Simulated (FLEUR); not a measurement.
# Magnetic state of MnFeAs from several starts, part 2 of 2

Wanted: the moments of MnFeAs and the energy of each order that was tried.

FLEUR MaX-R8.1; LDA (VWN); all-electron FLAPW, Dirac cores, scalar-relativistic bands.

So far, largest spin moment in the muffin-tin sphere (μB): step 2 (run 1 (ferro ++++)) 3.25; step 4 (start 3: ferri +-++) 3.33.

**7. Spin–orbit coupling, moments along [001]**

Spin–orbit coupling ties the spins to the lattice and lets orbital moments form.

A new self-consistent run of the start ferri +-++, with the moments along z.

Contents of inp.xml:

```
<?xml version="1.0" encoding="UTF-8" standalone="no"?>
<fleurInput fleurInputVersion="0.39">
   <comment>
      MnFeAs
   </comment>
   <calculationSetup>
      <cutoffs Kmax="3.69" Gmax="11.1" GmaxXC="11.1" numbands="212"/>
      <scfLoop itmax="90" minDistance="0.00002" maxIterBroyd="15" imix="Anderson" alpha="0.05" precondParam="0.0" spinf="2.0" sdNocoIR="T"/>
      <coreElectrons ctail="T" frcor="F" kcrel="0" coretail_lmax="0"/>
      <xcFunctional name="vwn" relativisticCorrections="F"/>
      <magnetism jspins="2"/>
      <soc l_soc="T" theta="0.0" phi="0.0" spav="F"/>
      <expertModes spex="0" secvar="F"/>
      <geometryOptimization l_f="F" forcealpha="1.0" forcemix="BFGS" epsdisp="0.00001" epsforce="0.00001"/>
      <ldaU l_linMix="F" mixParam="0.05" spinf="1.0"/>
   </calculationSetup>
   <cell>
      <bzIntegration valenceElectrons="92.0" mode="hist" fermiSmearingEnergy="0.00110248">
         <kPointListSelection listName="default-1"/>
         <xi:include xmlns:xi="http://www.w3.org/2001/XInclude" href="kpts.xml"> </xi:include>
      </bzIntegration>
      <xi:include xmlns:xi="http://www.w3.org/2001/XInclude" href="sym.xml"> </xi:include>
      <bulkLattice scale="1.0">
         <bravaisMatrix>
            <row-1>    7.0730559117653398     0.0000000000000000     0.0000000000000000</row-1>
            <row-2>    0.0000000000000000     7.0730559117653398     0.0000000000000000</row-2>
            <row-3>    0.0000000000000000     0.0000000000000000    11.3283411991396186</row-3>
         </bravaisMatrix>
      </bulkLattice>
   </cell>
   <atomSpecies>
      <species name="Manganese 3.502" element="Mn" atomicNumber="25">
         <mtSphere radius="2.38" gridPoints="787" logIncrement="0.015"/>
         <atomicCutoffs lmax="8" lnonsphr="6"/>
         <electronConfig flipSpins="F">
            <coreConfig>(1s1/2) (2s1/2) (2p1/2) (2p3/2)</coreConfig>
            <valenceConfig>(3s1/2) (3p1/2) (3p3/2) (4s1/2) (3d3/2) (3d5/2)</valenceConfig>
            <stateOccupation state="(3d3/2)" spinUp="1.251" spinDown="0.749"/>
            <stateOccupation state="(3d5/2)" spinUp="3.0" spinDown="0.0"/>
         </electronConfig>
         <energyParameters s="4" p="4" d="3" f="4"/>
         <lo type="SCLO" l="0" n="3" eDeriv="0"/>
         <lo type="SCLO" l="1" n="3" eDeriv="0"/>
      </species>
      <species name="Manganese -3.502" element="Mn" atomicNumber="25">
         <mtSphere radius="2.38" gridPoints="787" logIncrement="0.015"/>
         <atomicCutoffs lmax="8" lnonsphr="6"/>
         <electronConfig flipSpins="F">
            <coreConfig>(1s1/2) (2s1/2) (2p1/2) (2p3/2)</coreConfig>
            <valenceConfig>(3s1/2) (3p1/2) (3p3/2) (4s1/2) (3d3/2) (3d5/2)</valenceConfig>
            <stateOccupation state="(3d3/2)" spinUp="0.749" spinDown="1.251"/>
            <stateOccupation state="(3d5/2)" spinUp="0.0" spinDown="3.0"/>
         </electronConfig>
         <energyParameters s="4" p="4" d="3" f="4"/>
         <lo type="SCLO" l="0" n="3" eDeriv="0"/>
         <lo type="SCLO" l="1" n="3" eDeriv="0"/>
      </species>
      <species name="Iron (Fe) 2.801" element="Fe" atomicNumber="26">
         <mtSphere radius="2.22" gridPoints="735" logIncrement="0.017"/>
         <atomicCutoffs lmax="8" lnonsphr="6"/>
         <electronConfig flipSpins="F">
            <coreConfig>(1s1/2) (2s1/2) (2p1/2) (2p3/2)</coreConfig>
            <valenceConfig>(3s1/2) (3p1/2) (3p3/2) (4s1/2) (3d3/2) (3d5/2)</valenceConfig>
            <stateOccupation state="(3d3/2)" spinUp="1.4005" spinDown="0.9995"/>
            <stateOccupation state="(3d5/2)" spinUp="3.0" spinDown="0.6"/>
         </electronConfig>
         <energyParameters s="4" p="4" d="3" f="4"/>
         <lo type="SCLO" l="0" n="3" eDeriv="0"/>
         <lo type="SCLO" l="1" n="3" eDeriv="0"/>
      </species>
      <species name="Arsenic (As)" element="As" atomicNumber="33">
         <mtSphere radius="2.22" gridPoints="735" logIncrement="0.017"/>
         <atomicCutoffs lmax="8" lnonsphr="6"/>
         <electronConfig flipSpins="F">
            <coreConfig>(1s1/2) (2s1/2) (2p1/2) (2p3/2) (3s1/2) (3p1/2) (3p3/2)</coreConfig>
            <valenceConfig>(4s1/2) (3d3/2) (3d5/2) (4p1/2) (4p3/2)</valenceConfig>
            <stateOccupation state="(4p1/2)" spinUp="0.500000" spinDown="0.500000"/>
            <stateOccupation state="(4p3/2)" spinUp="1.000000" spinDown="1.000000"/>
         </electronConfig>
         <energyParameters s="4" p="4" d="3" f="4"/>
      </species>
   </atomSpecies>
   <atomGroups>
      <atomGroup species="Manganese 3.502">
         <relPos label="                   1">.0000000000 1.000/2.000 .3293000000</relPos>
         <force calculate="T" relaxXYZ="TTT"/>
      </atomGroup>
      <atomGroup species="Manganese -3.502">
         <relPos label="                   2">1.000/2.000 .0000000000 -.3293000000</relPos>
         <force calculate="T" relaxXYZ="TTT"/>
      </atomGroup>
      <atomGroup species="Iron (Fe) 2.801">
         <relPos label="                   3">.0000000000 .0000000000 .0000000000</relPos>
         <relPos label="                   4">1.000/2.000 1.000/2.000 .0000000000</relPos>
         <force calculate="T" relaxXYZ="TTT"/>
      </atomGroup>
      <atomGroup species="Arsenic (As)">
         <relPos label="                   5">.0000000000 1.000/2.000 -.2540000000</relPos>
         <force calculate="T" relaxXYZ="TTT"/>
      </atomGroup>
      <atomGroup species="Arsenic (As)">
         <relPos label="                   6">1.000/2.000 .0000000000 .2540000000</relPos>
         <force calculate="T" relaxXYZ="TTT"/>
      </atomGroup>
   </atomGroups>
   <output dos="F" band="F" slice="F">
      <bandDOS minEnergy="-.5*Htr" maxEnergy="0.5*Htr" sigma="0.015" storeEVData="T"/>
      <plotting iplot="0" polar="F">
         <plot TwoD="T" vec1="  1.0  0.0  0.0" vec2="  0.0  1.0  0.0" vec3="  0.0  0.0  1.0" zero="  0.0  0.0  0.0" file="plot"/>
      </plotting>
      <moessbauerParams electricFieldGradient="F" isomerShift="F" coreHyperfine="F" valenceHyperfine="F"/>
   </output>
</fleurInput>
```

Contents of crystal.txt:

```
MnFeAs
&input film=F cartesian=F /
3.74290000000  0.00000000000  0.00000000000
0.00000000000  3.74290000000  0.00000000000
0.00000000000  0.00000000000  5.99470000000
1.8897261246
1.0 1.0 1.0

6
25 0.00000000000  0.50000000000  0.32930000000 : 3.502
25 0.50000000000  0.00000000000  0.67070000000 : -3.502
26 0.00000000000  0.00000000000  0.00000000000 : 2.801
26 0.50000000000  0.50000000000  0.00000000000 : 2.801
33 0.00000000000  0.50000000000  0.74600000000
33 0.50000000000  0.00000000000  0.25400000000

&soc 0.0000000 0.0000000 /
&kpt div1=8 div2=8 div3=8 gamma=T /
```

Launch:

```sh
> OMP_NUM_THREADS=1 inpgen -f crystal.txt > inpgen.log  # inp.xml is then edited as shown
> OMP_NUM_THREADS=1 mpirun -n 4 fleur_MPI > fleur.log
```

The job ended after 57 min (4 MPI ranks of Arm Neoverse V1, shared host; peak memory 1.5 GiB).

Spin moment in the muffin-tin sphere by atom:

| atom | spin moment in the muffin-tin sphere (μB) |
| --- | --- |
| Mn1 | 3.33 |
| Mn2 | -3.23 |
| Fe3 | 0.79 |
| Fe4 | 0.79 |
| As5 | -0.02 |
| As6 | -0.01 |

This step gave:

```yaml
free_energy: -254981.8748 eV
program_s_band_gap_on_this_mesh_in_a_metal_only_a_level_spacing: 0 eV
magnetization: 1.647 μB
final_state: ferrimagnetic
orbital_moment_along_the_spin: 0.02151 μB
```

Orbital moment in the sphere, along the spin axis by atom:

| atom | orbital moment in the sphere, along the spin axis (μB) |
| --- | --- |
| Mn1 | 0.0215 |
| Mn2 | -0.0358 |
| Fe3 | 0.0162 |
| Fe4 | 0.0162 |
| As5 | 0.0005 |
| As6 | 0.0003 |

**8. Summary of results**

| Quantity | Value |
| --- | --- |
| lowest state found | ferrimagnetic (typed ferri +-++) |
| largest site spin moment | 3.33 μB |
| next finished state | ferromagnetic, with opposed induced moments, 7.75 meV a seeded atom higher |
| energy gained by spin polarisation | 343 meV a seeded atom |
| orbital moment on the atom of largest spin, along its spin (spin–orbit run) | 0.0215 μB |

In words: The lowest state found is ferrimagnetic, reached from the start ferri +-++, with moments up to 3.33 μB. The next finished state costs 7.8 meV a seeded atom. Forming the largest moments gains far more than ordering them, so they should outlast the ordering temperature. 1 start gave no converged result and is missing from the ranking; where cut off, the energy had nearly settled 9.1 meV a seeded atom over the lowest. On the atom of largest spin the orbital moment is almost quenched. Only 4 starts were tried; other patterns of signs, canted and longer-period orders were not. With 4 seeded atoms in the first cell, sign patterns within that cell may remain untried.

[Logs and program files are shortened in this print: banners, set-up blocks, solver, clock and traceback lines can be left out without a mark of their own.]

[Logs are printed without paths, hosts, clocks, repeated set-up lines and the standing remarks that a program may print on its own settings, such as how far it seeks lower states.]

[Hosts, paths, dates, database ids (printed as entryN), source tags and the programs' standing remarks are cut or masked in the printed files.]

[Where a cell is said to come from a database of computed structures, the database is the Materials Project.]
